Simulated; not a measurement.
# SiC (Moissanite 3C): second-harmonic generation and kin

How strongly does SiC (Moissanite 3C) double the frequency of light?

Method: DFT, PBE, plane-wave PAW, default files, scalar-relativistic, independent-particle optical response without local fields.

### Step 1. The starting structure

It takes space group F-43m (No. 216, cubic). The conventional cell has a = 4.358 Å, b = 4.358 Å, c = 4.358 Å, α = 90.00°, β = 90.00°, γ = 90.00°. Nearest to Si lie 4 C at 1.89 Å. C has 4 Si at 1.89 Å nearest. Farther neighbours are not listed.

### Step 2. Ground state and bands

The self-consistent density comes first; it also tells whether there is a gap, which decides the occupations and the need for a Drude term.

This step: DFT, PBE, plane-wave PAW, default files, scalar-relativistic, ground state.

Input file input.yaml:

```yaml
crystal:
  lattice:
    - [0.0, 2.179, 2.179]
    - [2.179, 0.0, 2.179]
    - [2.179, 2.179, 0.0]
  atoms:
    - { symbol: Si, position: [0.0, 0.0, 0.0] }
    - { symbol: C, position: [0.75, 0.75, 0.75] }
kpoints:
  mp_grid: { grid: [9, 9, 9] }
  band_path:
    path:
      - [[0.0, 0.0, 0.0], [0.5, 0.0, 0.5], [0.5, 0.25, 0.75], [0.375, 0.375, 0.75], [0.0, 0.0, 0.0], [0.5, 0.5, 0.5], [0.625, 0.25, 0.625], [0.5, 0.25, 0.75], [0.5, 0.5, 0.5], [0.375, 0.375, 0.75]]
      - [[0.625, 0.25, 0.625], [0.5, 0.0, 0.5]]
    npoints: 7
scf:
  occupations: { method: fermi_dirac, width: 0.05 }
  n_extra_bands: 6
hamiltonian:
  xc: pbe
  pseudopotentials: { kind: paw }
output:
  forces: true
  stress: true
  populations: true
  write_bands: true
  write_density: true
  write_potential: true
  elf: true
  volumetric_format: npy
```

Run with:

```sh
dft run input.yaml --threads 4 --pin off --max-ram 8192MiB --backend cpu --events-out ev --progress --plain --runs-dir out
```

Numbers of over 12 decimals in the logs are rounded to 6 here.

Output:

```text
[...]
Crystal: 2 atoms, lattice volume = 20.692 Å³
Basis set: ecut = 420 eV, 411 PW (Γ), exchange–correlation on 48×48×48 points (8 copies of the dense FFT grid, shifted against one another)
Bands: 10, of which v1, the nominal top of the filled ones, is band 4 counted from 1 (3 counted from 0)
[...]
Space group: F-43m (ITA 216), of the structure as read, at distance tolerance 2.7e-5 Å
k-points: 35 of 729 (time reversal used)
[...]
preconditioner: auto → none  [insulator: Δε(μ)=1.481 eV  Ē_g=16.250 eV  σ=0.050 eV  W_gap=1.00  n_scr=0 (ndim 8)  ℏωp=23.1 eV  f_vac=0.000  D(μ)=0.00/eV (n_scr^D=0)  ε∞_Penn≈3.0]
[...]
SCF 1 converged in 6 iterations: F = -887.156682 eV  dr2 = 1.92e-11
[...]
SCF converged after 6 iterations
Free energy (F): -887.156682 eV
[...]
Fermi energy:    10.227362 eV
[...]
```

Elapsed: 1 s, on 4 threads of Arm Neoverse V2, shared host; peak memory 0.27 GiB; 2.1 s of CPU time.

This step gave:

```
free energy                  : -887.1567 eV
Fermi energy                 : 10.23 eV
gap by band count            : 1.505 eV
electrons                    : 8
symmetry operations          : 24
pressure                     : 3.270 GPa
volume                       : 20.69 Å³
gap on the path              : 1.359 eV
least direct gap on the path : 4.545 eV
```

There is a gap, 1.36 eV on the path. The cell is left with a pressure of 3.3 GPa, as it stands unrelaxed at this level.

### Step 3. Spectrum

The spectrum is a sum over vertical transitions between filled and empty bands at the fixed density, so many empty bands are needed.

This step: DFT, PBE, plane-wave PAW, default files, scalar-relativistic, independent-particle optical response without local fields.

input.yaml, the sections that differ from step 2:

```yaml
kpoints:
  mp_grid: { grid: [9, 9, 9] }
scf:
  occupations: { method: fixed }
output:
  optics:
    e_range: [0, 20]
    de: 0.05
    sigma: 0.1
    nscf_kmesh: { grid: [12, 12, 12] }
    bands: { spectra_wanted_up_to: 20 }
# crystal, hamiltonian: as in step 2
```

Output:

```text
[...]
Crystal: 2 atoms, lattice volume = 20.692 Å³
Basis set: ecut = 420 eV, 411 PW (Γ)
Bands: 8, of which v1, the nominal top of the filled ones, is band 4 counted from 1 (3 counted from 0)
Symmetry: 24 space group operations
[...]
k-points: 35 of 729 (time reversal used)
[...]
SCF iter   1: F=—  HF=-887.156705 eV  |F-HF|=—  |Δ(HF+E_count)|=         —  Δρ=2.23e-3  dr2=1.05e-3  ethr=1.77e-3  ⟨swp⟩=4.9  Hψ=1975  notcnv=0  defer=52
[...]
SCF iter   7: F=-887.156686 eV  HF=-887.156686 eV  |F-HF|=3.41e-13  |Δ(HF+E_count)|=  4.47e-11  Δρ=4.18e-8  dr2=2.96e-13  ethr=1.00e-12  ⟨swp⟩=3.2  Hψ=1042  notcnv=0
SCF 1 converged in 7 iterations: F = -887.156686 eV  dr2 = 2.96e-13
[...]
NSCF: frozen V_eff on 72 k-points
[...]
output.optics: what the bands over the 16 summed would add to eps1, eps2 and the energy-loss function is held between a lower and an upper bound (7 Lanczos steps). eps1, eps2 and their loss function (loss_summed_bands) are given on every row as the summed bands alone make them. Along an axis, on a row where the two bounds hold the loss function to about 1 % of the greater of itself and 0.5 % of |1/eps|, its cell (loss_completed) is given, with the completed eps1 and eps2 that it is formed of (a cell that is left empty reads nan in the table and null in the record). The two bounds hold it so along every axis on all 401 rows up to 20.000 eV. [rest of the remark cut]
SCF converged after 7 iterations
Free energy (F): -887.156686 eV
[...]
Internal energy: -887.156686 eV  (E = F + TS)
E sigma→0 (E₀):  -887.156686 eV
Fermi energy:    9.479876 eV
[...]
--- Band table (eV; the first three rows and the last of 35) ---
[...]
```

Wall time 2.9 s (4 threads); peak memory 0.46 GiB; 10 s of CPU time.

This step gave:

| Quantity | Value |
| --- | --- |
| electronic dielectric constant ε∞, mean over x, y and z (by symmetry where fewer were run) | 7.195 |
| absorption onset, first axis (α over 10⁴ cm⁻¹, or the direct gap if that lies higher) | 4.545 eV |
| main peak of Im epsilon, first axis | 6.871 eV |
| least direct gap on the mesh | 4.545 eV |
| bands summed | 16 |
| spectra valid up to | 28.59 eV |
| program's estimate of the k-sum error in Im epsilon | 0.09 % |
| electrons in the f-sum | 6.794 |

The Im ε, any direction has structure finer than the step of the table below, so its rows give means over 0.5 eV, whole bins alone (the curve runs from 0 to 20 eV). Peaks (eV: height): 6.85: 27.4, 8.15: 16.9.

The Im ε, any direction by photon energy; means over each step:

| photon energy (eV) | Im ε, any direction |
| --- | --- |
| 4.0 | 0 |
| 4.5 | 0.565 |
| 5.0 | 3.15 |
| 5.5 | 6.17 |
| 6.0 | 10.6 |
| 6.5 | 19.2 |
| 7.0 | 23.1 |
| 7.5 | 9.60 |
| 8.0 | 12.7 |
| 8.5 | 14.3 |
| 9.0 | 9.90 |
| 9.5 | 7.68 |
| 10.0 | 5.88 |
| 10.5 | 4.47 |
| 11.0 | 3.58 |
| 11.5 | 2.84 |
| 12.0 | 2.79 |
| 12.5 | 2.28 |
| 13.0 | 1.92 |
| 13.5 | 1.57 |
| 14.0 | 1.43 |
| 14.5 | 1.31 |
| 15.0 | 1.17 |
| 15.5 | 1.01 |
| 16.0 | 0.782 |
| 16.5 | 0.613 |
| 17.0 | 0.526 |
| 17.5 | 0.479 |
| 18.0 | 0.440 |
| 18.5 | 0.411 |
| 19.0 | 0.331 |
| 19.5 | 0.266 |

### Step 4. Second-order susceptibility

Perturbation theory gives the static χ(2) as a third derivative of the energy, with local fields and without empty bands; it vanishes with a centre of inversion.

This step: DFT, PBE, plane-wave PAW, default files, scalar-relativistic, static second-order response by perturbation theory.

input.yaml, the sections that differ from step 3:

```yaml
dielectric:
  raman: true
# crystal, kpoints, scf, hamiltonian: as in step 3
# output: removed
```

Output:

```text
[...]
Crystal: 2 atoms, lattice volume = 20.692 Å³
Basis set: ecut = 420 eV, 411 PW (Γ), exchange–correlation on 48×48×48 points (8 copies of the dense FFT grid, shifted against one another)
Bands: 8, of which v1, the nominal top of the filled ones, is band 4 counted from 1 (3 counted from 0)
[...]
k-points: 125 of 729 (irreducible under 4 space group operations, time reversal used)
[...]
SCF 1 converged in 6 iterations: F = -887.156682 eV  dr2 = 3.26e-11
[...]
DFPT response loops at Γ: preconditioner auto → none (the input reference at scf.mixing.eps_inf says where Resta's filter doesn't serve); β = 0.50; Broyden in place of MSR1
[...]
Bands: 5, of which v1, the nominal top of the filled ones, is band 4 counted from 1 (3 counted from 0)
k-points: 182
[...]
SCF 1 converged in 5 iterations: F = -887.158166 eV  dr2 = 2.65e-12
[...]
SCF converged after 6 iterations
Free energy (F): -887.156682 eV
[...]
Fermi energy:    9.479883 eV
[...]
ε∞ (high-frequency dielectric tensor):
[...]
solved inside a basis spanned on kpoints, on 12×12×12 k-points transformed towards the longest dipole: ε∞ is read to err by 1.8e-2, Z* by 9.5e-3 e (field_mesh: kpoints solves on kpoints); Z* is corrected for what the basis lacks
[...]
```

Wall time 26 s (4 threads); peak memory 0.7 GiB; 99 s of CPU time.

Numbers from this step:

| Property | Result |
| --- | --- |
| largest chi(2) component at low energy | 23.49 pm/V |

Static second-order susceptibility; symmetry ties some of these components together. Chi2, by row:

| component | χ(2) (pm/V) | d (pm/V) |
| --- | --- | --- |
| xyz | -23.49 | -11.74 |

### Step 5. What came out

```json
{
  "gap on the path": "1.36 eV",
  "least direct gap on the path": "4.55 eV",
  "electronic dielectric constant ε∞, mean over x, y and z (by symmetry where fewer were run) (independent particles)": "7.19",
  "absorption onset, first axis (α over 10⁴ cm⁻¹, or the direct gap if that lies higher)": "4.55 eV",
  "main peak of Im epsilon, first axis": "6.87 eV",
  "largest chi(2) component at low energy (second-order susceptibility)": "23.5 pm/V"
}
```

In words: The largest component at low energy is 23.5 pm/V. In the base spectrum excitons and phonon-assisted transitions are missing, and so are local fields; PBE gaps are as a rule too small, which pulls the onset down and ε∞ up. In the base run ε includes the program's bounded estimate of what the bands above those summed add.

[Logs are printed without paths, hosts, clocks, repeated set-up lines and the standing remarks that a program may print on its own settings, such as how far it seeks lower states.]

[Hosts, paths, dates, database ids (printed as entryN), source tags and the programs' standing remarks are cut or masked in the printed files.]
